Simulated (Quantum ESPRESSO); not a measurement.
# Calculated records

```
! title: Magnetic state of LiAg3Ir2O6 from several starts
! method: LDA; plane waves with GBRV 1.5 LDA potentials, no spin-orbit coupling (and 1 further level or step)
! program: Quantum ESPRESSO 7.5
! settings of one run: GBRV 1.5 LDA, cutoff 544.23 eV, 4×4×4 k-mesh, 81 bands, fermi-dirac occupations, smearing width 0.05 eV, collinear spin, SCF threshold 2.40e-8, mesh matched on, starting moments 0 0 0 0 1 1 0 0 0 0 0 0 μB
! cost: 2 runs, 5.7 min in all on 4 MPI ranks of Arm Neoverse V2, shared host (the runs of this entry)
! notes: The run is spin-polarised, with a total moment of 1.01 μB a cell (absolute 1.07). Only these 2 starts were compared; other wavevectors, canted and longer-period orders were not.
! lowest state found: ferromagnetic (from ferro ++)
! largest site moment: 0.248 μB
! state without moments: 1.24 meV a seeded atom higher
CELL_PARAMETERS angstrom
2.64335 -4.57505 0.00000
2.64335 4.57505 0.00000
-1.79956 0.00000 6.24905
ATOMIC_POSITIONS crystal
Li 0.00000 0.00000 0.00000
Ag 0.16800 0.83200 0.50000
Ag 0.83200 0.16800 0.50000
Ag 0.50000 0.50000 0.50000
Ir 0.66610 0.33390 0.00000
Ir 0.33390 0.66610 0.00000
O 0.40500 0.40500 0.19000
O 0.59500 0.59500 0.81000
O 0.06300 0.72700 0.16600
O 0.27300 0.93700 0.83400
O 0.93700 0.27300 0.83400
O 0.72700 0.06300 0.16600
```

[Logs and program files are shortened in this print: banners, set-up blocks, solver, clock and traceback lines can be left out without a mark of their own.]

[Logs are printed without paths, hosts, clocks, repeated set-up lines and the standing remarks that a program may print on its own settings, such as how far it seeks lower states.]

[Hosts, paths, dates, database ids (printed as entryN), source tags and the programs' standing remarks are cut or masked in the printed files.]

[Where a cell is said to come from a database of computed structures, the database is the Materials Project.]
